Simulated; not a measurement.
# SrSn2N2 (model structure): what the settings do to the optical spectrum

How far do the settings move the optical read-outs of SrSn2N2 (model structure)? The cell was made here by substitution or stacking, whether or not such a phase is known.

Method: DFT, PBE, plane-wave PAW, default files, scalar-relativistic, independent-particle optical response without local fields.

### 1. The structure

The cell holds 5 atoms: 2 Sn, 1 Sr and 2 N. Cell: a = 3.511 Å, b = 3.511 Å, c = 35.182 Å, α = 90.0°, β = 90.0°, γ = 120.0°. All Pb replaced by Sn in a single layer of SrPb2N2. Vacuum lies along c. The height across the vacuum is the one that the program set for its solve, not the one typed.

### 2. Relaxation

Spectra hang on bond lengths, so the cell is first brought to its minimum.

This step: DFT, PBE, plane-wave PAW, default files, scalar-relativistic, relaxation.

Input file input.yaml:

```yaml
crystal:
  lattice:
    - [3.51066548, 0.0, 0.0]
    - [-1.75533275, 3.04032549, 0.0]
    - [0.0, 0.0, 21.80736046]
  atoms:
    - { symbol: Sn, position: [0.0, 0.0, 0.36951588] }
    - { symbol: Sn, position: [0.33333333, 0.66666667, 0.63048412] }
    - { symbol: Sr, position: [0.66666667, 0.33333333, 0.5] }
    - { symbol: "N", position: [0.0, 0.0, 0.57345175] }
    - { symbol: "N", position: [0.33333333, 0.66666667, 0.42654825] }
  periodic: [true, true, false]
kpoints:
  mp_grid: { grid: [9, 9, 1] }
scf:
  occupations: { method: fermi_dirac, width: 0.05 }
hamiltonian:
  xc: pbe
  pseudopotentials: { kind: paw }
output:
  forces: true
  stress: true
relax:
  f_tol: 0.02
  max_steps: 50
  cell: {}
```

On the command line:

```console
$ dft run input.yaml --threads 4 --pin off --max-ram 8192MiB --backend cpu --events-out ev --progress --plain --runs-dir out
```

Numbers of over 12 decimals in the logs are rounded to 6 here.

Output:

```text
[...]
cell:  # Å, volume = 367.2998 Å³
    - [3.472038, 5.709976989268199e-9, 0]
    - [-1.736019, 3.006873, 0]
    - [0, 0, 35.182057]
  atoms:
    - { symbol: Sn, position: [2.2204460616580223e-17, 2.3684757708398865e-17, 0.226965] }
    - { symbol: Sn, position: [0.333333, 0.666667, 0.392878] }
    - { symbol: Sr, position: [0.666667, 0.333333, 0.309922] }
    - { symbol: N, position: [2.2204460616580223e-17, 2.3684757708398865e-17, 0.357791] }
    - { symbol: N, position: [0.333333, 0.666667, 0.262052] }
[key lines of the parts left out:]
SCF converged after 7 iterations
Free energy (F): -16361.516704 eV
Fermi energy:    -4.520289 eV
P = ½ c Tr σ = -0.0319 N/m
```

Wall time 15 s (4 threads of Arm Neoverse V2, shared host); peak memory 0.72 GiB.

With the open boundary the program solves in a cell lengthened to 35.2 Å along the normal; volumes below are of that cell.

Step by step:

| step | energy less that of the first step (eV) | largest force component (eV/Å) | volume (Å³) |
| --- | --- | --- | --- |
| 1 | 0.0000 | 0.4135 | 375.52 |
| 2 | 0.0313 | 0.5737 | 366.00 |
| 3 | -0.0397 | 0.2971 | 366.85 |
| 4 | -0.0474 | 0.0544 | 367.84 |
| 5 | -0.0481 | 0.0012 | 366.95 |
| 6 | -0.0480 | 0.0012 | 367.30 |
| 7* | -0.0454 | 0.0005 | 367.30 |

Relaxation steps marked * repeat the geometry before them on a plane-wave basis chosen anew for their cell, so energy and pressure can jump there. Relaxation step 2 was tried and not accepted.

The run keeps the 12 symmetry operations that it works with, so distortions that break them were not tested.

| cell as run | before | after | change |
| --- | --- | --- | --- |
| a (Å) | 3.511 | 3.472 | -1.1 % |
| b (Å) | 3.511 | 3.472 | -1.1 % |

The atoms that moved most (Å, along periodic axes as changes of fractional coordinates times the final cell, across vacuum about the mean position):

| atom | dx | dy | dz | length |
| --- | --- | --- | --- | --- |
| N4 | 0.000 | 0.000 | 0.082 | 0.082 |
| N5 | 0.000 | 0.000 | -0.082 | 0.082 |
| Sn1 | 0.000 | 0.000 | -0.073 | 0.073 |
| Sn2 | 0.000 | 0.000 | 0.073 | 0.073 |

The relaxed structure:

```cif
data_structure
_symmetry_space_group_name_H-M 'P 1'
_symmetry_Int_Tables_number 1
_cell_length_a 3.4720
_cell_length_b 3.4720
_cell_length_c 35.1821
_cell_angle_alpha 90.000
_cell_angle_beta 90.000
_cell_angle_gamma 120.000
_cell_volume 367.30
loop_
_atom_site_label
_atom_site_type_symbol
_atom_site_fract_x
_atom_site_fract_y
_atom_site_fract_z
_atom_site_occupancy
Sn1 Sn 0.00000 0.00000 0.22697 1
Sn2 Sn 0.33333 0.66667 0.39288 1
Sr3 Sr 0.66667 0.33333 0.30992 1
N4 N 0.00000 0.00000 0.35779 1
N5 N 0.33333 0.66667 0.26205 1
```

The relaxation ends with a largest force component of 5.3e-4 eV/Å.

### 3. Spectrum

The spectrum is a sum over vertical transitions between filled and empty bands at the fixed density, so many empty bands are needed.

This step: DFT, PBE, plane-wave PAW, default files, scalar-relativistic, independent-particle optical response without local fields.

Input file input.yaml:

```yaml
crystal:
  lattice:
    - [3.4720377489, 5.7e-09, 0.0]
    - [-1.7360188794, 3.0068728906, 0.0]
    - [0.0, 0.0, 20.84]
  atoms:
    - { symbol: Sn, position: [0.0, 0.0, 0.3599535614] }
    - { symbol: Sn, position: [0.3333333333, 0.6666666667, 0.6400464386] }
    - { symbol: Sr, position: [0.6666666667, 0.3333333333, 0.5] }
    - { symbol: "N", position: [0.0, 0.0, 0.5808130106] }
    - { symbol: "N", position: [0.3333333333, 0.6666666667, 0.4191869894] }
kpoints:
  mp_grid: { grid: [9, 9, 1] }
scf:
  occupations: { method: fixed }
hamiltonian:
  xc: pbe
  pseudopotentials: { kind: paw }
output:
  optics:
    e_range: [0, 15]
    de: 0.05
    sigma: 0.15
    nscf_kmesh: { grid: [12, 12, 1] }
    bands: { spectra_wanted_up_to: 15 }
```

Output:

```text
[...]
Crystal: 5 atoms, lattice volume = 217.569 Å³
Basis set: ecut = 420 eV, 4251 PW (Γ)
Bands: 29, of which v1, the nominal top of the filled ones, is band 24 counted from 1 (23 counted from 0)
[...]
k-points: 12 of 81
[...]
SCF 1 converged in 10 iterations: F = -16361.516729 eV  dr2 = 2.11e-12
[...]
SCF converged after 10 iterations
Free energy (F): -16361.516729 eV
[...]
Fermi energy:    1.062061 eV
[...]
(head of the table of spectra)
# eps_inf(xx yy zz) = 5.439668 5.439668 3.691683
# eps_inf_bands = all
# eps_inf_summed_bands(xx yy zz) = 5.383723 5.383723 3.635306
# eps_inf_completed(xx yy zz) = 5.439668 5.439668 3.691683
# k_sum = mesh_cells
# eps2_relative_error = 0.0014
# eps_inf_relative_error = 0.0038
# f_sum_n_eff(xx yy zz) = 27.826838 27.826838 27.768162 of n_electrons = 48.000000
# f_sum_n_eff_momentum_only(xx yy zz) = 25.369266 25.369266 25.282955
# n_bands = 78
# n_bands_set_by = photon_energy
# valid_up_to_ev = 21.546690
# evaluated_top_ev = 57.900000
# all_electron_strengths = true
# band_completion = completed
# lanczos_steps = 8
# wanted_up_to_ev = 15.000000
# change_inside_cells = 0.0006 (estimated)
```

Wall time 24 s (4 threads); peak memory 1.2 GiB; 91 s of CPU time.

Read-outs, printed or worked out from the files:

```
static polarisability along x                         : 7.363 Å
onset (0.5 % absorbance, or the direct gap if higher) : 1.783 eV
strongest absorbance peak                             : 4.164 eV
peak absorbance                                       : 26.73 %
least direct gap on the mesh                          : 1.783 eV
bands summed                                          : 78
spectra valid up to                                   : 21.55 eV
program's estimate of the k-sum error in Im epsilon   : 0.14 %
electrons in the f-sum                                : 27.83
```

The absorbance of the free sheet, E ∥ x or y has structure finer than the step of the table below, so its rows give means over 0.5 eV, whole bins alone (the curve runs from 0 to 15 eV). Peaks (eV: height): 2.80: 24.5, 4.15: 26.7, 4.95: 23.2, 7.05: 17.3.

Absorbance of the free sheet, E ∥ x or y against photon energy; means over each step:

photon energy (eV), absorbance of the free sheet, E ∥ x or y (%) and a bar:
```
      1.0        0.0 
      1.5        0.1 
      2.0        2.3 ###
      2.5       10.6 ##############
      3.0       18.3 #########################
      3.5       15.3 #####################
      4.0       22.3 ##############################
      4.5       21.4 #############################
      5.0       21.9 #############################
      5.5       14.7 ####################
      6.0       12.9 #################
      6.5       16.2 ######################
      7.0       16.3 ######################
      7.5       11.6 ################
      8.0        8.7 ############
      8.5        9.8 #############
      9.0        9.0 ############
      9.5        8.2 ###########
     10.0        5.3 #######
     10.5        4.9 #######
     11.0        4.6 ######
     11.5        5.5 #######
     12.0        5.3 #######
     12.5        4.2 ######
     13.0        4.1 ######
     13.5        3.9 #####
     14.0        4.3 ######
     14.5        5.1 #######
```

### 4. Scissors of 1.5 eV

A scissors shift moves all empty bands up rigidly, as a cheap stand-in for the quasiparticle correction.

Changes to input.yaml since step 3:

```diff
@@ -23,2 +23,3 @@
     sigma: 0.15
+    scissors: 1.5
     nscf_kmesh: { grid: [12, 12, 1] }
```

Output:

```text
[...]
Crystal: 5 atoms, lattice volume = 217.569 Å³
Basis set: ecut = 420 eV, 4251 PW (Γ)
Bands: 29, of which v1, the nominal top of the filled ones, is band 24 counted from 1 (23 counted from 0)
[...]
k-points: 12 of 81
[...]
SCF 1 converged in 10 iterations: F = -16361.516729 eV  dr2 = 2.11e-12
[...]
SCF converged after 10 iterations
Free energy (F): -16361.516729 eV
[...]
Fermi energy:    1.062061 eV
[...]
(head of the table of spectra)
# eps_inf(xx yy zz) = 4.232513 4.232513 3.117691
# eps_inf_bands = all
# eps_inf_summed_bands(xx yy zz) = 4.172045 4.172045 3.056620
# eps_inf_completed(xx yy zz) = 4.232513 4.232513 3.117691
# k_sum = mesh_cells
# eps2_relative_error = 0.0014
# eps_inf_relative_error = 0.0038
# f_sum_n_eff(xx yy zz) = 26.639119 26.639119 26.566672 of n_electrons = 48.000000
# f_sum_n_eff_momentum_only(xx yy zz) = 24.820571 24.820571 24.684876
# n_bands = 70
# n_bands_set_by = photon_energy
# valid_up_to_ev = 20.946237
# evaluated_top_ev = 57.650000
# all_electron_strengths = true
# band_completion = completed
# lanczos_steps = 9
# wanted_up_to_ev = 15.000000
# change_inside_cells = 0.0011 (estimated)
```

The job ended after 23 s (4 threads; peak memory 1.1 GiB).

Numbers from this step:

| Quantity | Value |
| --- | --- |
| static polarisability along x | 5.361 Å |
| onset (0.5 % absorbance, or the direct gap if higher) | 3.283 eV |
| strongest absorbance peak | 5.661 eV |
| peak absorbance | 32.53 % |
| least direct gap on the mesh | 3.283 eV |
| bands summed | 70 |
| spectra valid up to | 20.95 eV |
| electrons in the f-sum | 26.64 |

The absorbance of the free sheet has structure finer than the step of the table below, so its rows give means over 0.5 eV, whole bins alone (the curve runs from 0 to 15 eV). Peaks (eV: height): base run 2.80: 24.5, 4.15: 26.7, 4.95: 23.2, 7.05: 17.3; scissors of 1.5 eV 4.30: 32.4, 5.65: 32.5, 7.95: 20.2.

The runs together. Absorbance of the free sheet against photon energy; means over each step:

| photon energy (eV) | base run (%) | scissors of 1.5 eV (%) |
| --- | --- | --- |
| 1.0 | 0 | 0 |
| 1.5 | 0.135 | 0 |
| 2.0 | 2.34 | 0 |
| 2.5 | 10.6 | 0 |
| 3.0 | 18.3 | 0.251 |
| 3.5 | 15.3 | 3.96 |
| 4.0 | 22.3 | 15.2 |
| 4.5 | 21.4 | 24.7 |
| 5.0 | 21.9 | 20.3 |
| 5.5 | 14.7 | 27.8 |
| 6.0 | 12.9 | 26.3 |
| 6.5 | 16.2 | 26.4 |
| 7.0 | 16.3 | 17.9 |
| 7.5 | 11.6 | 15.5 |
| 8.0 | 8.70 | 19.2 |
| 8.5 | 9.76 | 19.0 |
| 9.0 | 9.04 | 13.5 |
| 9.5 | 8.17 | 10.1 |
| 10.0 | 5.33 | 11.3 |
| 10.5 | 4.89 | 10.4 |
| 11.0 | 4.58 | 9.31 |
| 11.5 | 5.49 | 6.07 |
| 12.0 | 5.26 | 5.54 |
| 12.5 | 4.20 | 5.17 |
| 13.0 | 4.14 | 6.16 |
| 13.5 | 3.88 | 5.87 |
| 14.0 | 4.25 | 4.67 |
| 14.5 | 5.07 | 4.59 |

The static polarisability goes from 7.36 to 5.36 Å, the least direct gap goes from 1.78 to 3.28 eV, the onset goes from 1.78 to 3.28 eV and the strongest peak goes from 4.16 to 5.66 eV, at about the same cost.

### 5. Biaxial strain, x +2.0 %, y +2.0 %

How does the response follow a deformation of the cell?

Changes to input.yaml since step 4:

```diff
@@ -2,4 +2,4 @@
   lattice:
-    - [3.4720377489, 5.7e-09, 0.0]
-    - [-1.7360188794, 3.0068728906, 0.0]
+    - [3.5414785039, 5.8e-09, 0.0]
+    - [-1.770739257, 3.0670103484, 0.0]
     - [0.0, 0.0, 20.84]
@@ -23,3 +23,2 @@
     sigma: 0.15
-    scissors: 1.5
     nscf_kmesh: { grid: [12, 12, 1] }
```

Output:

```text
[...]
Crystal: 5 atoms, lattice volume = 226.359 Å³
Basis set: ecut = 420 eV, 4371 PW (Γ)
Bands: 29, of which v1, the nominal top of the filled ones, is band 24 counted from 1 (23 counted from 0)
[...]
k-points: 12 of 81
[...]
SCF 1 converged in 10 iterations: F = -16361.472717 eV  dr2 = 1.98e-12
[...]
SCF converged after 10 iterations
Free energy (F): -16361.472717 eV
[...]
Fermi energy:    0.973648 eV
[...]
(head of the table of spectra)
# eps_inf(xx yy zz) = 5.392337 5.392337 3.681960
# eps_inf_bands = all
# eps_inf_summed_bands(xx yy zz) = 5.338463 5.338463 3.627650
# eps_inf_completed(xx yy zz) = 5.392337 5.392337 3.681960
# k_sum = mesh_cells
# eps2_relative_error = 0.0011
# eps_inf_relative_error = 0.0038
# f_sum_n_eff(xx yy zz) = 27.768757 27.768757 27.707954 of n_electrons = 48.000000
# f_sum_n_eff_momentum_only(xx yy zz) = 25.413259 25.413259 25.306629
# n_bands = 80
# n_bands_set_by = photon_energy
# valid_up_to_ev = 21.009308
# evaluated_top_ev = 58.050000
# all_electron_strengths = true
# band_completion = completed
# lanczos_steps = 8
# wanted_up_to_ev = 15.000000
# change_inside_cells = 0.0006 (estimated)
```

Elapsed: 25 s, on 4 threads; peak memory 1 GiB; 94 s of CPU time.

Read-outs, printed or worked out from the files:

| Property | Result |
| --- | --- |
| static polarisability along x | 7.284 Å |
| onset (0.5 % absorbance, or the direct gap if higher) | 1.712 eV |
| strongest absorbance peak | 4.024 eV |
| peak absorbance | 24.96 % |
| least direct gap on the mesh | 1.614 eV |
| bands summed | 80 |
| spectra valid up to | 21.01 eV |
| program's estimate of the k-sum error in Im epsilon | 0.11 % |
| electrons in the f-sum | 27.77 |

The atoms keep their fractional positions in the strained cell; they aren't relaxed.

The absorbance of the free sheet has structure finer than the step of the table below, so its rows give means over 0.5 eV, whole bins alone (the curve runs from 0 to 15 eV). Peaks (eV: height): base run 2.80: 24.5, 4.15: 26.7, 4.95: 23.2, 7.05: 17.3; biaxial strain, x +2.0 %, y +2.0 % 2.80: 21.6, 4.00: 24.9, 4.75: 24.3, 6.25: 17.7, 8.25: 11.0.

The runs together. Table of absorbance of the free sheet by photon energy; means over each step:

| photon energy (eV) | base run (%) | biaxial strain, x +2.0 %, y +2.0 % (%) |
| --- | --- | --- |
| 1.0 | 0 | 0 |
| 1.5 | 0.135 | 0.111 |
| 2.0 | 2.34 | 2.41 |
| 2.5 | 10.6 | 10.5 |
| 3.0 | 18.3 | 17.6 |
| 3.5 | 15.3 | 17.4 |
| 4.0 | 22.3 | 23.4 |
| 4.5 | 21.4 | 22.0 |
| 5.0 | 21.9 | 19.5 |
| 5.5 | 14.7 | 13.3 |
| 6.0 | 12.9 | 15.2 |
| 6.5 | 16.2 | 15.6 |
| 7.0 | 16.3 | 13.6 |
| 7.5 | 11.6 | 9.13 |
| 8.0 | 8.70 | 8.82 |
| 8.5 | 9.76 | 9.03 |
| 9.0 | 9.04 | 8.14 |
| 9.5 | 8.17 | 6.15 |
| 10.0 | 5.33 | 5.10 |
| 10.5 | 4.89 | 4.70 |
| 11.0 | 4.58 | 4.88 |
| 11.5 | 5.49 | 5.43 |
| 12.0 | 5.26 | 4.65 |
| 12.5 | 4.20 | 4.20 |
| 13.0 | 4.14 | 4.08 |
| 13.5 | 3.88 | 3.71 |
| 14.0 | 4.25 | 4.75 |
| 14.5 | 5.07 | 5.23 |

The static polarisability goes from 7.36 to 7.28 Å, the least direct gap goes from 1.78 to 1.61 eV, the onset goes from 1.78 to 1.71 eV and the strongest peak goes from 4.16 to 4.02 eV, at about the same cost.

### 6. Runs side by side

Times are for 4 threads of Arm Neoverse V2, shared host. Results by setting:

| no. | run | least direct gap on the mesh (eV) | onset (0.5 % absorbance, or the direct gap if higher) (eV) | static polarisability along x (Å) | strongest absorbance peak (eV) | time | memory (GiB) |
| --- | --- | --- | --- | --- | --- | --- | --- |
| 1 | spectrum | 1.783 | 1.783 | 7.363 | 4.164 | 24 s | 1.2 |
| 2 | scissors of 1.5 eV | 3.283 | 3.283 | 5.361 | 5.661 | 23 s | 1.1 |
| 3 | biaxial strain, x +2.0 %, y +2.0 % | 1.614 | 1.712 | 7.284 | 4.024 | 25 s | 1.0 |

### 7. Summary of results

```json
{
  "static polarisability along x": "7.36 Å",
  "onset (0.5 % absorbance, or the direct gap if higher)": "1.78 eV",
  "strongest absorbance peak": "4.16 eV",
  "peak absorbance": "26.7 %"
}
```

The static polarisability moves most in “scissors of 1.5 eV” (-27 %) and “biaxial strain, x +2.0 %, y +2.0 %” (-1 %). Lines 0.15 eV wide carry a tail of absorption under the direct gap, past the threshold already at 1.70 eV. Across the runs of step 6 the least direct gap on the mesh runs from 1.61 eV (biaxial strain, x +2.0 %, y +2.0 %) to 3.28 eV (scissors of 1.5 eV). Excitons and phonon-assisted transitions are missing, and so are local fields; PBE gaps are as a rule too small, which pulls the onset down and the polarisability up. In the base run ε includes the program's bounded estimate of what the bands above those summed add. Spin-orbit coupling is left out although heavy atoms are present. In the base run the cell is 20.8 Å high, and the in-plane polarisability is (ε − 1) times that height over 4π; a run in another cell uses its own height.

[Logs are printed without paths, hosts, clocks, repeated set-up lines and the standing remarks that a program may print on its own settings, such as how far it seeks lower states.]

[Hosts, paths, dates, database ids (printed as entryN), source tags and the programs' standing remarks are cut or masked in the printed files.]
